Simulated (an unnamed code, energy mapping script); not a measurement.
# LaCo2P2: exchange couplings from total energies

How strongly do the moments of LaCo2P2 couple under PBE? The plan is to run several orders and fit a Heisenberg model.

Method: PBE; plane waves, collinear spin, no spin–orbit coupling, in the unnamed code.

## 1. Set-up

Symmetry: I4/mmm, No. 139, tetragonal system. Conventional cell: a = 3.800 Å, b = 3.800 Å, c = 11.014 Å, α = 90.00°, β = 90.00°, γ = 90.00°. Nearest to La lie 8 P at 3.15 Å and 8 Co at 3.35 Å. Nearest to Co lie 4 P at 2.20 Å and 4 Co at 2.69 Å and 4 La at 3.35 Å. P has 4 Co at 2.20 Å and 4 La at 3.15 Å nearest. Farther neighbours are not listed.

The cell comes from a database of computed structures, and need not be the one that the compound takes in experiment.

No correction acts on the open shell here, which makes this the cheap baseline.

## 2. A first run with parallel moments

One run in the crystal's own cell, under PBE with U = 3.15 eV on Co d, ortho-atomic projectors, shows which elements keep a moment. Transition or f elements with 0.3 μB or more enter the spin model; moments induced on other atoms do not.

Contents of input.yaml:

```yaml
crystal:
  lattice:
    - [-1.900189323, 1.900189323, 5.507050033]
    - [1.900189324, -1.900189324, 5.507050033]
    - [1.900189323, 1.900189323, -5.507050033]
  atoms:
    - { symbol: La, position: [0.0, 0.0, 0.0] }
    - { symbol: Co, position: [0.75, 0.25, 0.5], spin: 2.0 }
    - { symbol: Co, position: [0.25, 0.75, 0.5], spin: 2.0 }
    - { symbol: P, position: [0.35034909, 0.35034909, 0.0] }
    - { symbol: P, position: [0.64965091, 0.64965091, 0.0] }
magnetization:
  spin_polarized: true
kpoints:
  mp_grid: { grid: [11, 11, 11] }
hamiltonian:
  xc: pbe
  hubbard:
    sites: [{ species: Co, l: d, u_eff: 3.15 }]
    projectors: ortho-atomic
scf:
  occupations: { method: fermi_dirac, width: 0.1 }
output:
  eigenvalues: true
```

Run with:

```console
> dft run input.yaml --threads 4 --pin off --max-ram 8192MiB --backend cpu --events-out ev --progress --plain --runs-dir out
```

Numbers of over 12 decimals in the logs are rounded to 6 here.

What it wrote:

```text
basis.fft_grid_basis auto: the FFT boxes are laid along the combinations [[1, 0, 1], [0, 1, 1], [0, 0, 1]] of the cell's own vectors, 3.800, 3.800 and 6.128 Å long. The dense box has 27×27×45 points. Along the cell's own vectors, as sized, it would have 45×45×45, 2.78 times as many. Of the 16 symmetry operations that the crystal satisfies within crystal.symmetry.tolerance (time reversal apart; of a slab, those that k [...]
Engine: dft, aarch64-unknown-linux-gnu
Pseudopotentials: kind: paw
Pseudopotential: La, paw, valence charge 11, recommended cutoff 420 eV (normal), La.paw
Pseudopotential: Co, paw, valence charge 17, recommended cutoff 420 eV (normal), Co.paw
Pseudopotential: P, paw, valence charge 5, recommended cutoff 420 eV (normal), P.paw
Functional definition: PBE
  parameter kappa = 0.804
  parameter beta = 0.066725
  exchange = pbe_x(kappa = kappa, mu = beta*pi^2/3)
  correlation = pbe_c(beta = beta)
Crystal: 5 atoms, lattice volume = 79.538 Å³
Basis set: ecut = 420 eV, 1567 PW (Γ), FFT grids on a1+a3, a2+a3, a3
Bands: 36, of which v1, the nominal top of the filled ones, is band 28 counted from 1 (27 counted from 0)
Symmetry: 16 space group operations
Space group: I4/mmm (ITA 139), of the structure as read, at distance tolerance 4.3e-5 Å
Magnetic group: BNS 139.531 (UNI 1191), of the structure as read, at distance tolerance 4.3e-5 Å
k-points: 126 of 1331
Non-local potential: La, projectors of the file, l = 0: 3, l = 1: 2, l = 2: 2, l = 3: 3
Non-local potential: Co, projectors of the file, l = 0: 3, l = 1: 2, l = 2: 3, l = 3: 1
Non-local potential: P, projectors of the file, l = 0: 2, l = 1: 2, l = 2: 2
PAW form: soft (Blöchl's): semilocal exchange-correlation on the pseudo side does not see the compensation charge
PAW one-centre angular grid: La, 590 points (default); XC on 64 Gauss nodes
PAW one-centre angular grid: Co, 590 points (default); XC on 64 Gauss nodes
PAW one-centre angular grid: P, 110 points (default); XC on 64 Gauss nodes
Initial density: superposition of atomic densities (chi_scale 0.1, normalization cell, long waves kept (reshape's long-wave potential 0.01 eV rms))
Starting moments: Σ|m| = 4 μB on 2 of 5 sites
Initial wavefunctions: pseudopotential atomic-orbital guess
Functional: x = pbe(κ = 0.804, μ = 0.219515), c = pbe(β = 0.066725)
SCF iter   1: F=—  HF=-18014.705268 eV  |F-HF|=—  |Δ(HF+E_count)|=         —  Δρ=9.76e-2 (↑7.59e-2 ↓9.76e-2)  dr2=2.26e1  dr2_m=1.21e-1  M=3.758 μB ∫|m|=4.310 μB  β_m=1.00  ethr=3.10e-3  ⟨swp⟩=5.4  Hψ=36094  notcnv=0
preconditioner: auto → Kerker (q_TF=auto, 2.566 Å⁻¹)  [metal: Δε(μ)=0.004 eV  Ē_g=7.598 eV  σ=0.100 eV  W_gap=0.01  n_scr=24 (ndim 8)  ℏωp=25.3 eV  f_vac=0.000  D(μ)=4.94/eV (n_scr^D=52)]
[...]
SCF 1 converged in 21 iterations: F = -18014.289428 eV  dr2 = 2.44e-10
[...]
Bands: 37, of which v1, the nominal top of the filled ones, is band 28 counted from 1 (27 counted from 0)
Symmetry: 1 space group operations
k-points: 666 of 1331 (time reversal used)
Starting moments: Σ|m| = 6 μB on 2 of 5 sites
[...]
spin=Collinear: Kerker preconditioning applied to the charge; magnetization (m = ρ↑ − ρ↓) channel mixes plain (no charge-response kernel on spin).
[...]
SCF 2 converged in 19 iterations: F = -18014.289428 eV  dr2 = 1.24e-9
an SCF from ferromagnetic starting moments (0.00, 3.00, 3.00, 0.00, 0.00 Bohr magnetons, atom by atom) closed no lower than the state that the run had reached (-0.00 meV in free energy), which stands; the SCF set out from the atoms and, under a Hubbard term, can stand on another filling of the shells than the run's state, so that by this SCF it is not known whether that order lies lower
SCF converged after 21 iterations
an eigenvalue changed by more than its tolerance at an iteration that met the thresholds in force, so the SCF went on 2 times, its first undamped step at iteration 19: the last check found none over its tolerance
Magnetization: 1.3536 μB (28.1768 up, 26.8232 down)
Absolute magnetization: 1.6510 μB (∫|ρ↑−ρ↓|, with the PAW one-centre terms)
Spin contamination: 0.1147 ħ² per cell (⟨S²⟩ above its minimum at these occupations)
Per-site moments (μB) at R_I (Å): [(0.00806814, 1.300405), (0.696430, 0.906779), (0.696430, 0.906779), (-0.00198256, 0.906779), (-0.00198256, 0.906779)]
Free energy (F): -18014.289428 eV
Harris-Foulkes:  -18014.289428 eV  (|F-HF|=6.62e-10)
Internal energy: -18014.195036 eV  (E = F + TS)
E sigma→0 (E₀):  -18014.242232 eV
Entropy (-TS):   -0.094391 eV (-18.878 meV/atom)
Fermi energy:    14.149099 eV
--- Per-component energies (eV) ---
  E_band       = -572.220531
  E_kinetic    = 1254.787668
  E_local      = -9168.059045  (includes V_loc(G=0)·N_el)
  E_nonlocal   = 1081.383306
  E_hartree    = 4017.177872
  E_xc         = -585.108440
  E_vxc        = -686.071217  (∫ρ·V_xc dr)
  E_hubbard    = 4.359631  (on-site DFT+U / exact-exchange correction)
  E_vhub       = -16.825019  (the Hubbard potential's part of the band-sum identity)
  E_paw        = -9594.397291  (= ΣΔE_a)
  E_vpaw       = -1071.790722  (= ΣTr[D̂ρ^β])
  E_aug_tail   = 0.000185  (compensation charges beyond the density's cutoff)
  E_ewald      = -5024.338922
  E_smearing   = -0.094391  (= −TS)
  E_closure    = 0.000000  (closes the sum)
  Σ components = -18014.289428   (vs F -18014.289428, Δ=0.00e0)
--- Band table (eV; the first three rows and the last of 252) ---
  k-point 0 ↑: bands = [... 24 lower, 12.5394, 12.8560, 12.8560, 13.5164, 15.6652, 15.6652, 16.1318, 16.2756, ... 4 higher]
  k-point 1 ↑: bands = [... 24 lower, 12.4176, 12.7497, 13.0456, 13.6168, 15.1312, 15.7755, 16.2653, 16.3276, ... 4 higher]
  k-point 2 ↑: bands = [... 24 lower, 12.1977, 12.4955, 13.1959, 13.8080, 14.3866, 16.0212, 16.2128, 16.4799, ... 4 higher]
  k-point 125 ↓: bands = [... 24 lower, 13.5999, 13.7535, 14.6204, 14.9976, 15.5526, 15.6569, 16.2737, 16.3140, ... 4 higher]
Occupation matrices written to <dir>
```

It took 3.8 min on 4 threads of Arm Neoverse V2, shared host; peak memory 3.3 GiB.

The column dr2 measures how far the density is from self-consistency, as an energy; F and HF (Harris–Foulkes) agree once it is small.

Spin moment in the sphere by atom:

| atom | spin moment in the sphere (μB) |
| --- | --- |
| La1 | 0.008 |
| Co2 | 0.696 |
| Co3 | 0.696 |
| P4 | -0.002 |
| P5 | -0.002 |

The run ends ferromagnetic; Co carries the moments.

## 3. Run 1 (parallel; cell A, 5 atoms)

The parallel order is the zero of energy for this cell and mesh.

This run holds the same structure in another cell (a 6.128 → 3.800 Å, b 6.128 → 3.800 Å, α 143.9 → 108.1°, β 143.9 → 108.1°, γ 52.0 → 90.0°).

Contents of input.yaml:

```yaml
crystal:
  lattice:
    - [0.0, -3.800378646, 0.0]
    - [3.800378647, -1.0e-09, 0.0]
    - [-1.900189323, 1.900189323, 5.507050033]
  atoms:
    - { symbol: La, position: [0.0, 0.0, 0.0] }
    - { symbol: Co, position: [0.75, 0.25, 0.5], spin: 2.0 }
    - { symbol: Co, position: [0.25, 0.75, 0.5], spin: 2.0 }
    - { symbol: P, position: [0.35034909, 0.35034909, 0.70069818] }
    - { symbol: P, position: [0.64965091, 0.64965091, 0.29930182] }
magnetization:
  spin_polarized: true
kpoints:
  mp_grid: { grid: [8, 8, 8] }
hamiltonian:
  xc: pbe
scf:
  occupations: { method: fermi_dirac, width: 0.1 }
output:
  eigenvalues: true
  write_density: true
  write_potential: true
  elf: true
  volumetric_format: npy
```

What it wrote:

```text
[...]
Crystal: 5 atoms, lattice volume = 79.538 Å³
Basis set: ecut = 420 eV, 1567 PW (Γ)
Bands: 36, of which v1, the nominal top of the filled ones, is band 28 counted from 1 (27 counted from 0)
Symmetry: 16 space group operations
[...]
k-points: 59 of 512
[...]
Starting moments: Σ|m| = 4 μB on 2 of 5 sites
[...]
SCF iter   1: F=—  HF=-18024.092452 eV  |F-HF|=—  |Δ(HF+E_count)|=         —  Δρ=2.08e-1 (↑2.08e-1 ↓3.69e-2)  dr2=3.95e1  dr2_m=6.73e0  M=0.724 μB ∫|m|=1.669 μB  β_m=0.30  ethr=3.10e-3  ⟨swp⟩=5.4  Hψ=16794  notcnv=0
[...]
SCF iter  13: F=-18018.858156 eV  HF=-18018.858156 eV  |F-HF|=7.72e-9  |Δ(HF+E_count)|=   3.27e-9  Δρ=1.93e-6 (↑1.93e-6 ↓1.05e-6)  dr2=8.70e-9  dr2_m=1.82e-10  M=0.997 μB ∫|m|=1.106 μB  ethr=6.59e-11  ⟨swp⟩=3.4  Hψ=13277  notcnv=0
SCF 1 converged in 13 iterations: F = -18018.858156 eV  dr2 = 8.70e-9
[...]
SCF converged after 13 iterations
Magnetization: 0.9969 μB (27.9984 up, 27.0016 down)
Absolute magnetization: 1.1072 μB (∫|ρ↑−ρ↓|, with the PAW one-centre terms)
[...]
Per-site moments (μB) at R_I (Å): [(0.00943541, 1.300405), (0.483614, 0.906779), (0.483614, 0.906779), (0.00622528, 0.906779), (0.00622528, 0.906779)]
Free energy (F): -18018.858156 eV
[...]
Internal energy: -18018.742177 eV  (E = F + TS)
E sigma→0 (E₀):  -18018.800167 eV
Entropy (-TS):   -0.115979 eV (-23.196 meV/atom)
Fermi energy:    14.386570 eV
[...]
--- Band table (eV; the first three rows and the last of 118) ---
  k-point 0 ↑: bands = [... 24 lower, 13.2763, 13.2763, 13.5857, 13.6638, 15.8654, 15.8654, 16.2858, 16.4288, ... 4 higher]
  k-point 1 ↑: bands = [... 24 lower, 13.3161, 13.3161, 13.5857, 13.8281, 15.9037, 15.9037, 16.2639, 16.2694, ... 4 higher]
  k-point 2 ↑: bands = [... 24 lower, 13.4191, 13.4191, 13.5857, 14.1806, 15.6487, 16.0099, 16.0099, 16.2019, ... 4 higher]
  k-point 58 ↓: bands = [... 24 lower, 13.1011, 13.2610, 13.2658, 13.2680, 14.8136, 14.8136, 16.5684, 16.5684, ... 4 higher]
```

Wall time 8.3 s (4 threads); peak memory 0.59 GiB.

Spin moment in the sphere by atom:

| atom | spin moment in the sphere (μB) |
| --- | --- |
| La1 | 0.009 |
| Co2 | 0.484 |
| Co3 | 0.484 |
| P4 | 0.006 |
| P5 | 0.006 |

The run ends ferromagnetic.

Spin density in the ac plane of the conventional cell at fractional y = 0.000, with atoms of La and Co and P within 0.2 Å of it.

Values in e/Å³, 24 rows by 14 columns, each cell a mean:
```
0.0 0.0 0.0 0.0 0.0 0.0 0.0 0.0 0.0 0.0 0.0 0.0 0.0 0.0
0.0 0.0 0.0 0.0 0.0 0.0 0.0 0.0 0.0 0.0 0.0 0.0 0.0 0.0
0.0 0.0 0.0 0.0 0.0 0.0 0.0 0.0 0.0 0.0 0.0 0.0 0.0 0.0
0.0 0.0 0.0 0.0 0.0 0.0 0.0 0.0 0.0 0.0 0.0 0.0 0.0 0.0
0.0 0.0 0.0 0.0 0.0 0.0 0.1 0.1 0.1 0.0 0.0 0.0 0.0 0.0
0.0 0.0 0.0 0.0 0.0 0.2 0.9 1.3 0.5 0.1 0.0 0.0 0.0 0.0
0.0 0.0 0.0 0.0 0.0 0.1 0.5 0.7 0.3 0.0 0.0 0.0 0.0 0.0
0.0 0.0 0.0 0.0 0.0 0.0 0.0 0.1 0.0 0.0 0.0 0.0 0.0 0.0
0.0 0.0 0.0 0.0 0.0 0.0 0.0 0.0 0.0 0.0 0.0 0.0 0.0 0.0
0.0 0.0 0.0 0.0 0.0 0.0 0.0 0.0 0.0 0.0 0.0 0.0 0.0 0.0
0.0 0.0 0.0 0.0 0.0 0.0 0.0 0.0 0.0 0.0 0.0 0.0 0.0 0.0
0.0 0.0 0.0 0.0 0.0 0.0 0.0 0.0 0.0 0.0 0.0 0.0 0.0 0.0
0.0 0.0 0.0 0.0 0.0 0.0 0.0 0.0 0.0 0.0 0.0 0.0 0.0 0.0
0.0 0.0 0.0 0.0 0.0 0.0 0.0 0.0 0.0 0.0 0.0 0.0 0.0 0.0
0.0 0.0 0.0 0.0 0.0 0.0 0.0 0.0 0.0 0.0 0.0 0.0 0.0 0.0
0.0 0.0 0.0 0.0 0.0 0.0 0.0 0.0 0.0 0.0 0.0 0.0 0.0 0.0
0.0 0.0 0.0 0.0 0.0 0.0 0.1 0.1 0.1 0.0 0.0 0.0 0.0 0.0
0.0 0.0 0.0 0.0 0.0 0.2 0.9 1.3 0.5 0.1 0.0 0.0 0.0 0.0
0.0 0.0 0.0 0.0 0.0 0.1 0.5 0.7 0.3 0.0 0.0 0.0 0.0 0.0
0.0 0.0 0.0 0.0 0.0 0.0 0.0 0.1 0.0 0.0 0.0 0.0 0.0 0.0
0.0 0.0 0.0 0.0 0.0 0.0 0.0 0.0 0.0 0.0 0.0 0.0 0.0 0.0
0.0 0.0 0.0 0.0 0.0 0.0 0.0 0.0 0.0 0.0 0.0 0.0 0.0 0.0
0.0 0.0 0.0 0.0 0.0 0.0 0.0 0.0 0.0 0.0 0.0 0.0 0.0 0.0
0.0 0.0 0.0 0.0 0.0 0.0 0.0 0.0 0.0 0.0 0.0 0.0 0.0 0.0
```
Columns run along a (3.8 Å), rows up along c (11.0 Å), edges of the conventional cell, whose origin can differ from the input's. Atoms in or near the plane, at fractional coordinates: La at (0.00, 0.00), Co at (0.50, 0.75), Co at (0.50, 0.25), P at (0.00, 0.35), P at (0.00, 0.65).

ELF in the ac plane of the conventional cell at fractional y = 0.000, with atoms of La and Co and P within 0.2 Å of it. It is the smooth field of the valence electrons, not physical close to the nuclei.

Ten even steps from '0' (0.01) to '9' (0.93), each cell a mean:
```
35885211137874
88752112113688
43211223211134
00112222222110
12211244321222
44322599841244
66642478632566
13674222235752
01686422357740
67886433357886
88753211124678
43321100111234
55432111112345
88864322235788
35786433357864
01676322247740
25763244324764
66532599842466
33212478631233
11111222211111
11112222221111
66421122211356
78873111125787
13786210137862
```
Columns run along a (3.8 Å), rows up along c (11.0 Å), edges of the conventional cell, whose origin can differ from the input's. Atoms in or near the plane, at fractional coordinates: La at (0.00, 0.00), Co at (0.50, 0.75), Co at (0.50, 0.25), P at (0.00, 0.35), P at (0.00, 0.65).

## 4. Order 2: compensated +−, cell A of 5 atoms

Reversing part of the moments probes the couplings between the two sets.

Edit input.yaml of step 3 so:

```diff
@@ -8,3 +8,3 @@
     - { symbol: Co, position: [0.75, 0.25, 0.5], spin: 2.0 }
-    - { symbol: Co, position: [0.25, 0.75, 0.5], spin: 2.0 }
+    - { symbol: Co, position: [0.25, 0.75, 0.5], spin: -2.0 }
     - { symbol: P, position: [0.35034909, 0.35034909, 0.70069818] }
```

What it wrote:

```text
[...]
Crystal: 5 atoms, lattice volume = 79.538 Å³
Basis set: ecut = 420 eV, 1567 PW (Γ)
Bands: 36, of which v1, the nominal top of the filled ones, is band 28 counted from 1 (27 counted from 0)
Symmetry: 8 space group operations
[...]
k-points: 59 of 512 (time reversal used)
[...]
Starting moments: Σ|m| = 4 μB on 2 of 5 sites
Starting magnetic order: antiferromagnet; an inversion exchanges its spin sublattices: spin-degenerate at every k-point
[...]
SCF iter   1: F=—  HF=-18023.764692 eV  |F-HF|=—  |Δ(HF+E_count)|=         —  Δρ=1.30e-1 (↑1.30e-1 ↓1.30e-1)  dr2=3.95e1  dr2_m=2.80e0  M=0.000 μB ∫|m|=2.318 μB  β_m=0.30  ethr=3.10e-3  ⟨swp⟩=5.6  Hψ=16902  notcnv=0
[...]
SCF iter  22: F=-18018.858156 eV  HF=-18018.858156 eV  |F-HF|=1.51e-8  |Δ(HF+E_count)|=   5.17e-9  Δρ=2.75e-6 (↑2.10e-6 ↓2.75e-6)  dr2=1.54e-8  dr2_m=1.09e-10  M=0.997 μB ∫|m|=1.106 μB  ethr=7.16e-11  ⟨swp⟩=3.0  Hψ=11886  notcnv=0
SCF 1 converged in 22 iterations: F = -18018.858156 eV  dr2 = 1.54e-8
[...]
WARN: the starting moments were not kept: 1 of 2 ended reversed and 1 kept their direction, counting a site from 0.1 of the cell's largest site moment. The largest reversed, site 2 (counted from 0, in the order of the report's site_moments_mub), started with -2.0 μB and closes at +4.8e-1 μB in its sphere. The starting moments cancel, and the net magnetisation is 1.0e0 μB in size, over 0.1 of its absolute magnetisatio [...]
SCF converged after 22 iterations
Magnetization: 0.9969 μB (27.9984 up, 27.0016 down)
Absolute magnetization: 1.1072 μB (∫|ρ↑−ρ↓|, with the PAW one-centre terms)
[...]
Per-site moments (μB) at R_I (Å): [(0.00943516, 1.300405), (0.483605, 0.906779), (0.483610, 0.906779), (0.00622545, 0.906779), (0.00622545, 0.906779)]
Free energy (F): -18018.858156 eV
[...]
Internal energy: -18018.742176 eV  (E = F + TS)
E sigma→0 (E₀):  -18018.800166 eV
Entropy (-TS):   -0.115980 eV (-23.196 meV/atom)
Fermi energy:    14.386574 eV
[...]
--- Band table (eV; the first three rows and the last of 118) ---
  k-point 0 ↑: bands = [... 24 lower, 13.2763, 13.2763, 13.5857, 13.6638, 15.8654, 15.8654, 16.2858, 16.4288, ... 4 higher]
  k-point 1 ↑: bands = [... 24 lower, 13.3161, 13.3161, 13.5857, 13.8281, 15.9037, 15.9037, 16.2639, 16.2694, ... 4 higher]
  k-point 2 ↑: bands = [... 24 lower, 13.4191, 13.4191, 13.5857, 14.1806, 15.6487, 16.0099, 16.0099, 16.2019, ... 4 higher]
  k-point 58 ↓: bands = [... 24 lower, 13.1011, 13.2610, 13.2657, 13.2680, 14.8136, 14.8136, 16.5685, 16.5685, ... 4 higher]
```

The job ended after 22 s (4 threads; peak memory 0.56 GiB; 84 s of CPU time).

Spin moment in the sphere by atom:

| atom | spin moment in the sphere (μB) |
| --- | --- |
| La1 | 0.009 |
| Co2 | 0.484 |
| Co3 | 0.484 |
| P4 | 0.006 |
| P5 | 0.006 |

The run ends ferromagnetic, not as typed: a moment turned or collapsed in the SCF or in the program's search for a lower state.

Spin density in the ac plane of the conventional cell at fractional y = 0.000, with atoms of La and Co and P within 0.2 Å of it.

Values in e/Å³, 24 rows by 14 columns, each cell a mean:
```
0.0 0.0 0.0 0.0 0.0 0.0 0.0 0.0 0.0 0.0 0.0 0.0 0.0 0.0
0.0 0.0 0.0 0.0 0.0 0.0 0.0 0.0 0.0 0.0 0.0 0.0 0.0 0.0
0.0 0.0 0.0 0.0 0.0 0.0 0.0 0.0 0.0 0.0 0.0 0.0 0.0 0.0
0.0 0.0 0.0 0.0 0.0 0.0 0.0 0.0 0.0 0.0 0.0 0.0 0.0 0.0
0.0 0.0 0.0 0.0 0.0 0.0 0.1 0.1 0.1 0.0 0.0 0.0 0.0 0.0
0.0 0.0 0.0 0.0 0.0 0.2 0.9 1.3 0.5 0.1 0.0 0.0 0.0 0.0
0.0 0.0 0.0 0.0 0.0 0.1 0.5 0.7 0.3 0.0 0.0 0.0 0.0 0.0
0.0 0.0 0.0 0.0 0.0 0.0 0.0 0.1 0.0 0.0 0.0 0.0 0.0 0.0
0.0 0.0 0.0 0.0 0.0 0.0 0.0 0.0 0.0 0.0 0.0 0.0 0.0 0.0
0.0 0.0 0.0 0.0 0.0 0.0 0.0 0.0 0.0 0.0 0.0 0.0 0.0 0.0
0.0 0.0 0.0 0.0 0.0 0.0 0.0 0.0 0.0 0.0 0.0 0.0 0.0 0.0
0.0 0.0 0.0 0.0 0.0 0.0 0.0 0.0 0.0 0.0 0.0 0.0 0.0 0.0
0.0 0.0 0.0 0.0 0.0 0.0 0.0 0.0 0.0 0.0 0.0 0.0 0.0 0.0
0.0 0.0 0.0 0.0 0.0 0.0 0.0 0.0 0.0 0.0 0.0 0.0 0.0 0.0
0.0 0.0 0.0 0.0 0.0 0.0 0.0 0.0 0.0 0.0 0.0 0.0 0.0 0.0
0.0 0.0 0.0 0.0 0.0 0.0 0.0 0.0 0.0 0.0 0.0 0.0 0.0 0.0
0.0 0.0 0.0 0.0 0.0 0.0 0.1 0.1 0.1 0.0 0.0 0.0 0.0 0.0
0.0 0.0 0.0 0.0 0.0 0.2 0.9 1.3 0.5 0.1 0.0 0.0 0.0 0.0
0.0 0.0 0.0 0.0 0.0 0.1 0.5 0.7 0.3 0.0 0.0 0.0 0.0 0.0
0.0 0.0 0.0 0.0 0.0 0.0 0.0 0.1 0.0 0.0 0.0 0.0 0.0 0.0
0.0 0.0 0.0 0.0 0.0 0.0 0.0 0.0 0.0 0.0 0.0 0.0 0.0 0.0
0.0 0.0 0.0 0.0 0.0 0.0 0.0 0.0 0.0 0.0 0.0 0.0 0.0 0.0
0.0 0.0 0.0 0.0 0.0 0.0 0.0 0.0 0.0 0.0 0.0 0.0 0.0 0.0
0.0 0.0 0.0 0.0 0.0 0.0 0.0 0.0 0.0 0.0 0.0 0.0 0.0 0.0
```
Columns run along a (3.8 Å), rows up along c (11.0 Å), edges of the conventional cell, whose origin can differ from the input's. Atoms in or near the plane, at fractional coordinates: La at (0.00, 0.00), Co at (0.50, 0.75), Co at (0.50, 0.25), P at (0.00, 0.35), P at (0.00, 0.65).

ELF in the ac plane of the conventional cell at fractional y = 0.000, with atoms of La and Co and P within 0.2 Å of it. It is the smooth field of the valence electrons, not physical close to the nuclei.

Ten even steps from '_' (0.01) to '@' (0.93), each cell a mean:
```
--++%%%%++::......--##%%##==
%%%%##++::....::....--**%%%%
==--::....::::--::......--==
____....::::::::::::::....__
..::::....::====--::..::::::
====--::::++@@@@%%==..::====
******==::==##%%**--::++****
..--**##==::::::::--++##++::
__..**%%**==::::--++####==__
**##%%%%**==------++##%%%%**
%%%%##++--::......::==**##%%
==----::....____......::--==
++++==--::..........::--==++
%%%%%%**==--::::::--++##%%%%
--++##%%**==------++##%%**==
__..**##**--::::::==####==__
::++##**--::====--::==##**==
****++--::++@@@@%%==::==****
----::..::==##%%**--..::----
..........::::::::..........
........::::::::::::........
****==::....::::::....--++**
##%%%%##--........::++##%%##
..--##%%**::..__..--##%%**::
```
Columns run along a (3.8 Å), rows up along c (11.0 Å), edges of the conventional cell, whose origin can differ from the input's. Atoms in or near the plane, at fractional coordinates: La at (0.00, 0.00), Co at (0.50, 0.75), Co at (0.50, 0.25), P at (0.00, 0.35), P at (0.00, 0.65).

(Part 1 of 2 ends here.)

[Logs and program files are shortened in this print: banners, set-up blocks, solver, clock and traceback lines can be left out without a mark of their own.]

[Logs are printed without paths, hosts, clocks, repeated set-up lines and the standing remarks that a program may print on its own settings, such as how far it seeks lower states.]

[Hosts, paths, dates, database ids (printed as entryN), source tags and the programs' standing remarks are cut or masked in the printed files.]

[Where a cell is said to come from a database of computed structures, the database is the Materials Project.]
